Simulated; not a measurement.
# The hydrogen interstitial H_i (bond centre, by C) in SiC (F-43m) at charge −1, part 2 of 2

Aim: the structure, spin and electronic states of H_i (bond centre, by C) in SiC (F-43m) with charge −1. The model is a cell of 54 host atoms with 1 H put in.

Plane-wave PAW DFT, r2SCAN; relaxation and single points of a defect supercell at fixed charge in a uniform background.

So far. Step 2 (Relaxing the atoms, r2SCAN): Among the atoms that came to bonding distance: Si29–Si7 2.53 Å (from 3.08); Si29–Si19 2.53 Å (from 3.08); Si29–Si25 2.53 Å (from 3.08).

**3. Single point**

Level of this step: plane-wave PAW DFT, r2SCAN; single point of a charged defect supercell on the structure relaxed with r2SCAN; PAW set soft_1.

This run also reports how far each state near the gap is spread.

Contents of qm1.point/input.yaml:

```yaml
crystal:
  checkpoint: "../qm1.relax.run"
  host: checkpoint
total_charge: -1
basis:
  ecutwfc: 500
  xc_grid: 2
hamiltonian:
  xc: r2scan
  pseudopotentials: { kind: paw, paw: { folder: soft_1 } }
kpoints:
  mp_grid: { grid: [2, 2, 2], shift: [0.5, 0.5, 0.5] }
scf:
  occupations: { method: fixed }
  max_iter: 60
output:
  forces: true
  eigenvalues: true
  charged_corrections:
    epsilon: 7.06
    static_epsilon: 10.43
    defect_position: [0.375, 0.375, 0.541667]
  eigenstates: { localisation: true }
  populations: true
  band_densities: [{ bands: [v1, v1] }, { bands: [c1, c1] }]
  write_density: true
  write_potential: true
  volumetric_format: npy
checkpoint:
  read: "../qm1.relax.run"
  write: "../qm1.point.run"
  compress: false
  write_wavefunctions: false
  write_every: 100000
```

Run with:

```
dft run input.yaml --threads 4 --pin off --max-ram 7536MiB --backend cpu --events-out ev --progress --plain --runs-dir out
```

Numbers of over 12 decimals in the logs are rounded to 6 here.

Log:

```text
[...]
crystal.checkpoint: the structure is that of <dir>, a `relax` run, at its step 9: its result, under r2scan at a charge of -1 e; 55 atoms read, 0 with a starting moment; crystal.structure_sha256 for this input is
[...]
Crystal: 55 atoms, lattice volume = 558.142 Å³
Basis set: ecut = 500 eV, 14163 PW (Γ), exchange–correlation on 144×144×144 points (8 copies of the dense FFT grid, shifted against one another)
Bands: 164, of which v1, the nominal top of the filled ones, is band 109 counted from 1 (108 counted from 0)
Symmetry: 1 space group operations
[...]
k-points: 4 of 8 (time reversal used)
[...]
SCF iter   1: F=—  HF=-24067.565215 eV  |F-HF|=—  |Δ(HF+E_count)|=         —  Δρ=6.82e-7  dr2=2.27e-9  dr2_τ=7.68e-11  ethr=3.29e-12  ⟨swp⟩=3.0  Hψ=1532  notcnv=0
[...]
SCF iter   2: F=-24067.565215 eV  HF=-24067.565215 eV  |F-HF|=6.15e-10  |Δ(HF+E_count)|=   1.00e-9  Δρ=4.32e-7  dr2=8.98e-10  dr2_τ=1.82e-11  ethr=1.04e-12  ⟨swp⟩=7.0  Hψ=3005  notcnv=0
SCF 1 converged in 2 iterations: F = -24067.565215 eV  dr2 = 8.98e-10
[...]
SCF converged after 2 iterations
Free energy (F): -24067.565215 eV
[...]
Internal energy: -24067.565215 eV  (E = F + TS)
E sigma→0 (E₀):  -24067.565215 eV
Fermi energy:    11.124115 eV
[...]
--- Forces (eV/Å), atoms counted from 1 ---
  atom   1  Si     0.00353666     0.00535248     0.00304288
  atom   2  C     -0.00468035    -0.00588329    -0.00541387
  [... 9 atoms left out ...]
  atom  12  C     -0.00403591     0.00575340    -0.00354449
  [... 11 atoms left out ...]
  atom  24  C      0.00559075    -0.00418641    -0.01174096
  [... 2 atoms left out ...]
  atom  27  Si    -0.00049442     0.00198495     0.00043668
  atom  28  C      0.00661590    -0.01219344    -0.00686173
  atom  29  Si     0.00261633     0.00468745     0.00083967
  atom  30  C      0.00745329    -0.00105349    -0.00654841
  [... 2 atoms left out ...]
  atom  33  Si     0.00073158     0.00214370     0.00044323
  [... 6 atoms left out ...]
  atom  40  C      0.00772964    -0.00670730    -0.00128457
  [... 4 atoms left out ...]
  atom  45  Si    -0.00159808     0.01414308     0.00134327
  [... 9 atoms left out ...]
  atom  55  H      0.00036337     0.00293007     0.00078334
  max |Σ_I F_I| component: 3.30e-3 eV/Å
--- Charged-cell corrections in eV (Makov–Payne, q = -1.000 e, ε = 7.060 of the electrons, 10.430 with the ions) ---
[...]
E_corr1          = +0.357746  (monopole, q²α_M/2εL)
  F Makov-Payne    = n/a  (the rows are of the electrons' constant alone; dft place-levels tells what screens the charge)
[...]
--- Band table (eV) ---
[...]
[... further k-points left out ...]
--- Löwdin populations: 55 sites ---
  site symbol       q [e]
     0     Si      2.9638
     1      C      4.9808
  [... 9 atoms left out ...]
    11      C      4.9865
  [... 11 atoms left out ...]
    23      C      4.9865
  [... 2 atoms left out ...]
    26     Si      2.9480
    27      C      4.8896
    28     Si      3.2039
    29      C      4.9879
  [... 2 atoms left out ...]
    32     Si      2.9481
  [... 6 atoms left out ...]
    39      C      4.9825
  [... 4 atoms left out ...]
    44     Si      2.9481
  [... 9 atoms left out ...]
    54      H      0.8628
  spilling = 0.010974 (of n_electrons = 218.000000)
--- Band densities, each state counted as filled ---
  window                                       electrons  max residual (eV)  cut levels
  bands: [v1, v1]                               2.000000             1.8e-9           0
  bands: [c1, c1]                               2.000000             5.9e-5           0
```

Elapsed: 23 s, on 4 threads of Arm Neoverse V2, shared host; peak memory 2.3 GiB; 91 s of CPU time.

States next to the filling edge at the first k-point, on the run's own zero (eigenstates.tsv). The participation number counts the atoms that a state is spread over, of 55; bands count from 0.

| spin | band | energy (eV) | occupation | participation | largest share on | share |
| --- | --- | --- | --- | --- | --- | --- |
| both | 103 | 8.573 | 2.00 | 41.5 | C26 | 0.04 |
| both | 104 | 8.719 | 2.00 | 40.1 | C44 | 0.05 |
| both | 105 | 8.727 | 2.00 | 39.5 | C30 | 0.05 |
| both | 106 | 9.210 | 2.00 | 40.4 | C52 | 0.04 |
| both | 107 | 9.229 | 2.00 | 40.2 | C32 | 0.04 |
| both | 108 | 10.960 | 2.00 | 13.8 | Si29 | 0.22 |
| both | 109 | 12.247 | 0.00 | 49.6 | Si3 | 0.03 |
| both | 110 | 12.290 | 0.00 | 49.1 | Si53 | 0.03 |
| both | 111 | 12.578 | 0.00 | 46.9 | Si5 | 0.04 |
| both | 112 | 12.977 | 0.00 | 51.6 | Si5 | 0.03 |
| both | 113 | 13.055 | 0.00 | 47.7 | Si35 | 0.03 |

Under r2SCAN at the first k-point of a 2×2×2 shifted mesh, the highest filled state is spread over 14 of 55 atoms, and the lowest empty one, 1.29 eV above it, is spread over 50 of 55 atoms.

Valence electrons by atom (Löwdin), nearest atoms first, with the excess over far atoms of the same element, which can also hold differences between inequivalent host sites (the log counts sites from 0):

| atom | distance from the centre (Å) | electrons | excess |
| --- | --- | --- | --- |
| H55 | 0.11 | 0.863 | - |
| C28 | 1.19 | 4.890 | -0.097 |
| Si29 | 1.65 | 3.204 | 0.238 |
| Si45 | 2.42 | 2.948 | -0.018 |
| C24 | 2.42 | 4.987 | 0.000 |
| C30 | 2.42 | 4.988 | 0.002 |
| Si27 | 2.43 | 2.948 | -0.018 |
| Si33 | 2.43 | 2.948 | -0.018 |

Smooth density of the highest filled band in the ac plane at fractional y = 0.375, through the centre, with atoms of Si and C and H within 0.45 Å of it.

Ten steps, logarithmic in the rise over the least value, from '0' (0.000 Å⁻³) to '9' (0.053 Å⁻³), each cell a mean:
```
42455553443333221001233235
63578886466521232101221357
86379998467753233201222357
88748998558864223321332235
68974787559974223332343213
25786455458862112343343211
44456666667643432223332123
55324678887533454212232113
44411467887532455300222212
12321246776532344201222221
22222223454322233212222222
33433221245422233334332222
34443332357764333344442222
23433333357875333223442111
13431012224554322101332000
22343210000000000001333222
43333332111222222112333344
54323333213333344312333344
44212233212333344311233333
23322222321233333311332222
45554322465223333223653134
67887542478731233214786325
66787653468863022103787524
44333334345664201102566433
```
Columns run along a (9.2 Å), rows up along c (9.2 Å). Atoms in or near the plane, at fractional coordinates: Si at (0.00, 0.00), C at (0.08, 0.09), Si at (0.00, 0.33), C at (0.08, 0.42), Si at (0.00, 0.67), C at (0.07, 0.75), Si at (0.33, 0.00), C at (0.42, 0.08), Si at (0.33, 0.33), C at (0.43, 0.38), C at (0.42, 0.75), Si at (0.67, 0.00), C at (0.75, 0.08), Si at (0.67, 0.33) and more.

Smooth density of the lowest empty band in the ac plane at fractional y = 0.375, through the centre, with atoms of Si and C and H within 0.45 Å of it.

Ten steps, logarithmic in the rise over the least value, from '_' (0.08 × 1e-2 Å⁻³) to '@' (2.18 × 1e-2 Å⁻³), each cell a mean:
```
++--==++++++++++****++========------::==++++==::..++
**--++##%%%%##++++####**++====--::..__::==++==--==**
##**--##@@@@@@##++##%%##++====--::......--======++**
##%%##++%%@@@@%%**##@@%%**====------++++==========++
**%%@@%%++##%%%%**##@@@@##==--==--==**##**++========
==**%%%%##++++++++##@@@@**==========++**##**====++++
++++++********##########**++++++==--==++**++--::--++
++**++====**##%%%%%%##**====++++==::::==++==--::--==
==++**++====**##%%%%##++----==++--....==++++++++++==
--==++++++====++******++--::--====..__==++++++****++
--..--======--::..--==--::::----==--::::==++++**++++
======----======--++**==::::::----==++==::==++++++++
++++**++----==++++##%%##++--::::::==****==::==++++++
++******++::--++**##%%%%**==::--::--++##**++--==++++
++++****++::__--++**####**==::::..__--**##**++----==
========--::....--++******++--::......--++++==--::--
========--====------==++++++==::..::::--========----
++++++++++++**++--::==========----::::==++======++++
++++++++++******==::==++++==========::::==++++++++++
++++====++******++--==**++++++++++++++..--++++++++==
++****++==******++++++****++++++++****++++++++++++++
**##%%%%##******++**##******++++++++**######**++++++
++##%%@@%%##**++====**##**++--------++**%%%%##++==++
++==++**********==::::++++==--::--::--++**##**==--==
```
Columns run along a (9.2 Å), rows up along c (9.2 Å). Atoms in or near the plane, at fractional coordinates: Si at (0.00, 0.00), C at (0.08, 0.09), Si at (0.00, 0.33), C at (0.08, 0.42), Si at (0.00, 0.67), C at (0.07, 0.75), Si at (0.33, 0.00), C at (0.42, 0.08), Si at (0.33, 0.33), C at (0.43, 0.38), C at (0.42, 0.75), Si at (0.67, 0.00), C at (0.75, 0.08), Si at (0.67, 0.33) and more.

Valence density in the ac plane at fractional y = 0.375, through the centre, with atoms of Si and C and H within 0.45 Å of it. It is the smooth field of the valence electrons, not physical close to the nuclei.

Ten even steps from '_' (0.1 e/Å³) to '@' (1.8 e/Å³), each cell a mean:
```
__..............__....::....::....__..::::....::..__
::::....____......::::..______......::....______....
--==::....____..::----::..______..--==--..________::
==**++--........::==**==::______..--++**--..______::
==%%%%**==::....--++%%%%++::..__..--**%%##==..____::
==##@@%%**--....::++%%@@%%++::....--**%%@@##==::..::
--++####**==::....--++####**==::..::==##%%##++--....
..--==----::::....::::----==--::__..::========--..__
__..::............................__..::::....::..__
::::..__________..::..________....::::....______....
--==::..________::**++..________..--==--..________..
==**++--..______..**@@==..______..--++**--..______..
==##%%**--..____..==####--..____..--**%%##==..____..
==##@@%%**--....::==##%%**==::....--**%%@@##==::..::
--++##%%##==::..::==**%%%%**==::..::==##%%##++--....
..--========--....::==******==--....::========--..__
__..::......::..__..::----::::::..__..::::........__
::::..______..............__..............______....
--==::..______..::----::________..--==--..________::
==**++--..______::++**==::______..--++**--..______..
==##%%**--..__..::++%%%%==::____..--**%%##==..____..
==##%%%%**--....::++%%@@%%==::....--**%%@@##==::..::
--++####**==::..::==**%%%%**==::..::==##%%##++--....
..----------::..__::--======--::__..::========--::__
```
Columns run along a (9.2 Å), rows up along c (9.2 Å). Atoms in or near the plane, at fractional coordinates: Si at (0.00, 0.00), C at (0.08, 0.09), Si at (0.00, 0.33), C at (0.08, 0.42), Si at (0.00, 0.67), C at (0.07, 0.75), Si at (0.33, 0.00), C at (0.42, 0.08), Si at (0.33, 0.33), C at (0.43, 0.38), C at (0.42, 0.75), Si at (0.67, 0.00), C at (0.75, 0.08), Si at (0.67, 0.33) and more.

From the caveats of place-levels on the r2SCAN run of this state at a 2×2×2 shifted mesh, each cut to its opening words:

- charge −1: it parts from the run at its places by a charge that spreads by about 1.8 Å along one vector (1.3 Å or more is wide), by the spins about the atoms, where the [...]
- charge −1: a band-filling correction moves a carrier to the host's band edge, which changes its energy by -0.106 eV
- charge −1: its alignment with the host at atomic sites is doubtful: the mean over the far sites moves by +0.0505 eV from their farther parts to their nearer, more than [...]

**4. Summary of results**

```
charge                                                                 : −1
total moment                                                           : none, the run has no spin polarisation
energy gained in the first finished relaxation of this state as set up : 14.45 eV, from the start as set up
largest displacement from the places given at the start                : 0.70 Å
neighbours of H55                                                      : C 1.08, Si 1.75, Si 2.35, Si 2.36, Si 2.36, C 2.50, C 2.50, C 2.51 Å
highest filled state at the first k-point                              : spread over 14 of 55 atoms
lowest empty state at the first k-point                                : 1.29 eV above it, spread over 50 of 55 atoms
```

**Reading.** At charge −1 the cell relaxes by 14.45 eV from its start (a figure that depends in part on that start) in its first finished relaxation; after the last one (r2SCAN) atoms stand up to 0.70 Å from the places given at the start; at the first k-point the highest filled state is spread over 14 of 55 atoms and the lowest empty one lies 1.29 eV above it. place-levels (r2SCAN) holds charge −1 at 0 μB, and puts (0/−1) at 2.00 eV (with band filling) above the valence top, with a gap of 1.71 eV. The energy fell by 14.449 eV from the randomly displaced start; against the sites as typed, Si29 ends farthest off, by 0.70 Å, once the mean shift is taken out. Against a neutral run at the same places, place-levels reads the difference in charge as wide (1.81 Å where it is widest against the cell, wide from 1.31 Å); the carrier so read can be that of either run. Under r2SCAN at a 2×2×2 shifted mesh, the place-levels run that reads this state adds a band-filling term of -0.11 eV, which it does where it finds carriers beyond a band edge of the host. What this leaves open: r2SCAN makes the gap too small and tends to spread out bound carriers.

[Logs are printed without paths, hosts, clocks, repeated set-up lines and the standing remarks that a program may print on its own settings, such as how far it seeks lower states.]

[Hosts, paths, dates, database ids (printed as entryN), source tags and the programs' standing remarks are cut or masked in the printed files.]

[A defect's name tells the site on which it was built; relaxed atoms can leave that site.]

[For some hosts the program warned that the k-mesh of the response run may be too coarse for force constants and the static dielectric constant; such warnings are not shown here.]
